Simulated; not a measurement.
# AlAs (F-43m): Be_Al-H, q = 0, part 2 of 2

One charge state (0) of a complex in AlAs (F-43m), run in a cell of 64 host atoms with 1 Be put on a site of the host and 1 H added.

Plane-wave PAW DFT, LDA; relaxation and single points of a defect supercell.

So far. Step 2 (Relaxation, LDA): Neighbours of the added atoms: H65: As8 1.53, Be57 1.76, As46 2.99 Å.

### Step 3. Single point on the relaxed structure

Level of this step: plane-wave PAW DFT, LDA; single point of a neutral defect supercell on the structure relaxed with LDA.

The relaxed structure is kept and the sampling changed to a 2×2×2 shifted mesh. This run also reports how far each state near the gap is spread.

The sampling is now a 2×2×2 shifted mesh.

Input file q0.point/input.yaml:

```yaml
crystal:
  checkpoint: "../q0.relax_smeared.run"
  host: checkpoint
basis:
  ecutwfc: 420
  xc_grid: 2
hamiltonian:
  xc: lda
kpoints:
  mp_grid: { grid: [2, 2, 2], shift: [0.5, 0.5, 0.5] }
scf:
  occupations: { method: fermi_dirac, width: 0.01 }
  max_iter: 100
output:
  forces: true
  eigenvalues: true
  charged_corrections:
    epsilon: 9.51
    static_epsilon: 11.54
    defect_position: [0.5, 0.5, 0.5]
  eigenstates: { localisation: true }
  populations: true
  band_densities: [{ bands: [v1, v1] }, { bands: [c1, c1] }]
  write_density: true
  write_potential: true
  volumetric_format: npy
  elf: true
checkpoint:
  write: "../q0.point.run"
  compress: false
  write_wavefunctions: false
  write_every: 100000
```

The run is started by

```bash
dft run input.yaml --threads 4 --pin off --max-ram 7536MiB --backend cpu --events-out ev --progress --plain --runs-dir out
```

Numbers of over 12 decimals in the logs are rounded to 6 here.

Log:

```text
[...]
crystal.checkpoint: the structure is that of <dir>, a `relax` run, at its step 10: its result, under lda at a charge of 0 e; 65 atoms read, 0 with a starting moment; no density is read with it (checkpoint.read); crystal.structure_sha256 for this input is
[...]
Crystal: 65 atoms, lattice volume = 1426.890 Å³
Basis set: ecut = 420 eV, 27825 PW (Γ), exchange–correlation on 160×160×160 points (8 copies of the dense FFT grid, shifted against one another)
Bands: 353, of which v1, the nominal top of the filled ones, is band 288 counted from 1 (287 counted from 0)
Symmetry: 1 space group operations
[...]
k-points: 4 of 8 (time reversal used)
[...]
SCF iter   1: F=—  HF=-168789.372696 eV  |F-HF|=—  |Δ(HF+E_count)|=         —  Δρ=4.11e-3  dr2=1.45e-1  ethr=1.77e-3  ⟨swp⟩=6.0  Hψ=5418  notcnv=0  defer=64
[...]
SCF iter   8: F=-168789.325856 eV  HF=-168789.325856 eV  |F-HF|=3.75e-8  |Δ(HF+E_count)|=   1.20e-7  Δρ=1.13e-6  dr2=2.06e-8  ethr=1.74e-11  ⟨swp⟩=15.5  Hψ=13306  notcnv=0
SCF 1 converged in 8 iterations: F = -168789.325856 eV  dr2 = 2.06e-8
[...]
SCF converged after 8 iterations
Free energy (F): -168789.325856 eV
[...]
Internal energy: -168789.325856 eV  (E = F + TS)
E sigma→0 (E₀):  -168789.325856 eV
Fermi energy:    7.001872 eV
[...]
--- Forces (eV/Å), atoms counted from 1 ---
  atom   1  Al     0.00296344     0.00316777    -0.00287648
  atom   2  Al     0.00862851     0.00227567    -0.00173429
  [... 5 atoms left out ...]
  atom   8  As    -0.03122776    -0.03189164     0.03037735
  [... 18 atoms left out ...]
  atom  27  Al    -0.00387529     0.00295245    -0.00762505
  atom  28  Al    -0.00349722     0.00762901    -0.00271294
  [... 2 atoms left out ...]
  atom  31  As    -0.00036399    -0.00480971     0.00347838
  [... 10 atoms left out ...]
  atom  42  Al     0.00749121     0.00306791     0.00397275
  [... 3 atoms left out ...]
  atom  46  As    -0.00323870    -0.00460457     0.00080067
  [... 3 atoms left out ...]
  atom  50  Al     0.00780888    -0.00363454    -0.00287115
  [... 2 atoms left out ...]
  atom  53  As    -0.00445486    -0.00035964     0.00436395
  [... 3 atoms left out ...]
  atom  57  Be    -0.03833936    -0.03790827     0.03798759
  [... 7 atoms left out ...]
  atom  65  H      0.12209972     0.12144674    -0.12208773
  max |Σ_I F_I| component: 9.74e-6 eV/Å
--- Band table (eV) ---
[...]
[... further k-points left out ...]
--- Löwdin populations: 65 sites ---
  site symbol       q [e]
     0     Al      2.5981
     1     Al      2.5986
  [... 5 atoms left out ...]
     7     As     15.1280
  [... 18 atoms left out ...]
    26     Al      2.5959
    27     Al      2.5959
  [... 2 atoms left out ...]
    30     As     15.6173
  [... 10 atoms left out ...]
    41     Al      2.5959
  [... 3 atoms left out ...]
    45     As     15.6172
  [... 3 atoms left out ...]
    49     Al      2.5959
  [... 2 atoms left out ...]
    52     As     15.6173
  [... 3 atoms left out ...]
    56     Be      0.6199
  [... 7 atoms left out ...]
    64      H      1.0867
  spilling = 0.003223 (of n_electrons = 576.000000)
--- Band densities, each state counted as filled ---
  window                                       electrons  max residual (eV)  cut levels
  bands: [v1, v1]                               2.000000             2.4e-9           1
  bands: [c1, c1]                               2.000000             1.5e-4           0
```

Wall time 2.3 min (4 threads of Arm Neoverse V2, shared host); peak memory 4.9 GiB; 9.3 min of CPU time.

Under LDA at a 2×2×2 shifted mesh the largest force component on this structure is 0.12 eV/Å, so it isn't at rest in these settings.

States next to the filling edge at the first k-point, on the run's own zero (eigenstates.tsv). The participation number counts the atoms that a state is spread over, of 65; bands count from 0.

```
spin  band  energy (eV)  occupation  participation  largest share on  share
both   282        5.531        2.00           55.1              As31   0.03
both   283        5.756        2.00           48.8              As64   0.04
both   284        5.756        2.00           48.8              As64   0.04
both   285        5.781        2.00           46.8              As16   0.03
both   286        6.094        2.00           52.2              As16   0.03
both   287        6.094        2.00           52.2              As53   0.03
both   288        7.951        0.00           56.7              Be57   0.05
both   289        8.078        0.00           59.8               Al4   0.02
both   290        8.078        0.00           59.8               Al3   0.02
both   291        8.379        0.00           41.4               As8   0.08
both   292        8.552        0.00           38.5              Be57   0.09
```

Under LDA at the first k-point of a 2×2×2 shifted mesh, the highest filled state is spread over 52 of 65 atoms, and the lowest empty one, 1.86 eV above it, is spread over 57 of 65 atoms.

Valence electrons by atom (Löwdin), nearest atoms first, with the excess over far atoms of the same element, which can also hold differences between inequivalent host sites (the log counts sites from 0):

```
atom  distance from the centre (Å)  electrons  excess
Be57                          0.50      0.620       -
 H65                          1.26      1.087       -
As31                          2.31     15.617   0.265
As46                          2.32     15.617   0.265
As53                          2.33     15.617   0.265
 As8                          2.79     15.128  -0.225
Al27                          3.92      2.596  -0.003
Al28                          3.93      2.596  -0.003
```

Smooth density of the highest filled band in the ac plane at fractional y = 0.500, through the centre, with atoms of Al and Be within 0.45 Å of it.

Ten even steps from '0' (0.00 × 1e-3 Å⁻³) to '9' (3.62 × 1e-3 Å⁻³), each cell a mean:
```
01321000000000000132110000000000
13543210001211001355421000111000
12345421024542001234543101343100
00124432146653100012454223564200
00012332135531000001345213543100
00000110002210000000122001221000
00000000024321000000000002321000
00111000257753100011100024554210
02343200135665311245320012455431
23565210012344423588531000124542
13553100000123445897420000012442
01221000000001211453100000001210
01321000000000001342110000000000
13543210000000001344432000121100
02344321001100000134664102454200
00123432112210000013676323675310
00012332122110000001366213553100
00001110001100000000122001221000
00000000012210000000000001221000
00111000134432100011100013443210
01332100023344210234320002344421
13554200001235422366521000124542
13442100000124421354310000012442
01211000000001100122100000001210
```
Columns run along a (11.3 Å), rows up along c (11.3 Å). Atoms in or near the plane, at fractional coordinates: Al at (0.00, 0.00), Al at (0.24, 0.24), Al at (0.00, 0.50), Al at (0.26, 0.75), Al at (0.50, 0.00), Al at (0.75, 0.25), Be at (0.53, 0.53), Al at (0.75, 0.75).

Smooth density of the lowest empty band in the ac plane at fractional y = 0.500, through the centre, with atoms of Al and Be within 0.45 Å of it.

Values in units of 1e-2 Å⁻³, 13 rows by 16 columns, each cell a mean:
```
0.1 0.1 0.0 0.0 0.0 0.0 0.1 0.1 0.1 0.1 0.0 0.0 0.0 0.0 0.1 0.1
0.1 0.1 0.1 0.1 0.0 0.0 0.0 0.0 0.1 0.1 0.1 0.1 0.1 0.0 0.1 0.1
0.0 0.0 0.1 0.1 0.0 0.0 0.0 0.0 0.0 0.0 0.1 0.1 0.1 0.1 0.0 0.0
0.0 0.1 0.2 0.2 0.1 0.1 0.0 0.0 0.1 0.1 0.2 0.1 0.1 0.2 0.1 0.0
0.1 0.3 0.4 0.4 0.2 0.0 0.1 0.0 0.3 0.7 0.5 0.2 0.1 0.1 0.1 0.0
0.2 0.3 0.2 0.1 0.1 0.1 0.4 0.8 0.6 1.0 0.6 0.2 0.0 0.1 0.1 0.1
0.1 0.1 0.0 0.0 0.0 0.1 0.9 3.3 2.8 0.3 0.1 0.0 0.0 0.0 0.1 0.1
0.1 0.1 0.1 0.1 0.1 0.1 0.3 1.3 1.2 0.3 0.0 0.0 0.0 0.0 0.0 0.1
0.0 0.1 0.1 0.1 0.1 0.1 0.1 0.1 0.1 0.1 0.1 0.1 0.0 0.0 0.0 0.0
0.0 0.1 0.1 0.1 0.1 0.1 0.1 0.0 0.0 0.1 0.2 0.1 0.0 0.1 0.0 0.0
0.1 0.2 0.5 0.4 0.1 0.1 0.1 0.0 0.1 0.2 0.4 0.3 0.1 0.1 0.1 0.0
0.2 0.3 0.4 0.3 0.1 0.1 0.1 0.0 0.2 0.3 0.3 0.2 0.1 0.1 0.1 0.1
0.1 0.2 0.1 0.1 0.0 0.0 0.1 0.1 0.1 0.2 0.1 0.1 0.0 0.1 0.1 0.1
```
Columns run along a (11.3 Å), rows up along c (11.3 Å). Atoms in or near the plane, at fractional coordinates: Al at (0.00, 0.00), Al at (0.24, 0.24), Al at (0.00, 0.50), Al at (0.26, 0.75), Al at (0.50, 0.00), Al at (0.75, 0.25), Be at (0.53, 0.53), Al at (0.75, 0.75).

Valence density in the ac plane at fractional y = 0.500, through the centre, with atoms of Al and Be within 0.45 Å of it. It is the smooth field of the valence electrons, not physical close to the nuclei.

Ten even steps from '_' (0.02 e/Å³) to '@' (0.29 e/Å³), each cell a mean:
```
::==**++--..________..::==**++--::--**++--..________..::==**++::
++**##**==::....__..::--++**##**++**##**==--....__..::--++**##**
==++++++++==--::::--==++++++++======++++++==--::::--==++++++++==
..::--==++****++++******++==::::..::--==++****++++++****++==::::
____..::==****++==++##**==::..______..--==**##++==**##++--::..__
______::--++++::..::++++--..________..::==**==::..--++++--..____
____..::==**++--::--****--::________..::==**++::::==**++--..____
__..::--++**##**++**##**++--::......::==**####**++**##**==::....
::--==++++++++====++++****++==----==**####**++======++++++==----
++******++==::::..::--==++**++****%%@@@@##++--::::::--==++****++
==++##**==::..______..::--++******##@@%%++--..______..::==****++
..--++++--..__________..::--++++==++##**==::__________::==++==::
::--**++--..__________..::==++++++****++--::..______..::==**++--
++**##**==::....______..--++**++==++++++==--::......::--++**##**
====++++++==--::::::::::::----::::--==++**++==------==++++++++==
..::--==++**++++======--::....__....--==********++******++==--::
____..::==****++==****==::..________..--++####====++##**==::..__
______::==**==::::--++==::..__________::==**==::..--++++--..____
____..::==**==::::==**++--..________..::==**++--::==**++--..____
__..::--++####++++**##++==::........::--++**##**++**##**==--....
::--==++++**++++==++++++++==--::::--==++++++++======++++++==--::
++++****++==--::::::--==++****++++******++==::::..::--==++****++
==**##++--::..______..::==****++==++##**==::..______..--==****++
..--++++--..__________::--**==::..::++++--..__________::==**==::
```
Columns run along a (11.3 Å), rows up along c (11.3 Å). Atoms in or near the plane, at fractional coordinates: Al at (0.00, 0.00), Al at (0.24, 0.24), Al at (0.00, 0.50), Al at (0.26, 0.75), Al at (0.50, 0.00), Al at (0.75, 0.25), Be at (0.53, 0.53), Al at (0.75, 0.75).

From the caveats of place-levels on the LDA run of this state at a 2×2×2 shifted mesh, each cut to its opening words:

- charge 0: its displacements don't fall off away from the defect: farther atoms stand 0.023 Å off the host's places

### Step 4. Results

```
charge                                                                 : 0
total moment                                                           : none, the run has no spin polarisation
energy gained in the first finished relaxation of this state as set up : 6.14 eV, from the start as set up
largest displacement from the places given at the start                : 0.51 Å
atoms nearest to the centre                                            : Be 0.50, H 1.26, As 2.31, As 2.32, As 2.33, As 2.79 Å
highest filled state at the first k-point                              : spread over 52 of 65 atoms
lowest empty state at the first k-point                                : 1.86 eV above it, spread over 57 of 65 atoms
```

In words: At charge 0 the cell relaxes by 6.14 eV from its start (a figure that depends in part on that start) in its first finished relaxation; after the last one (LDA) atoms stand up to 0.51 Å from the places given at the start; at the first k-point the highest filled state is spread over 52 of 65 atoms and the lowest empty one lies 1.86 eV above it. place-levels (LDA) holds charge 0 at 0 μB. The energy fell by 6.137 eV from the randomly displaced start; against the sites as typed, Be57 ends farthest off, by 0.51 Å, once the mean shift is taken out. Keep in mind: LDA makes the gap too small and tends to spread out bound carriers; force components of up to 0.12 eV/Å remain in a run at the final settings.

[Logs are printed without paths, hosts, clocks, repeated set-up lines and the standing remarks that a program may print on its own settings, such as how far it seeks lower states.]

[Hosts, paths, dates, database ids (printed as entryN), source tags and the programs' standing remarks are cut or masked in the printed files.]

[A defect's name tells the site on which it was built; relaxed atoms can leave that site.]

[For some hosts the program warned that the k-mesh of the response run may be too coarse for force constants and the static dielectric constant; such warnings are not shown here.]
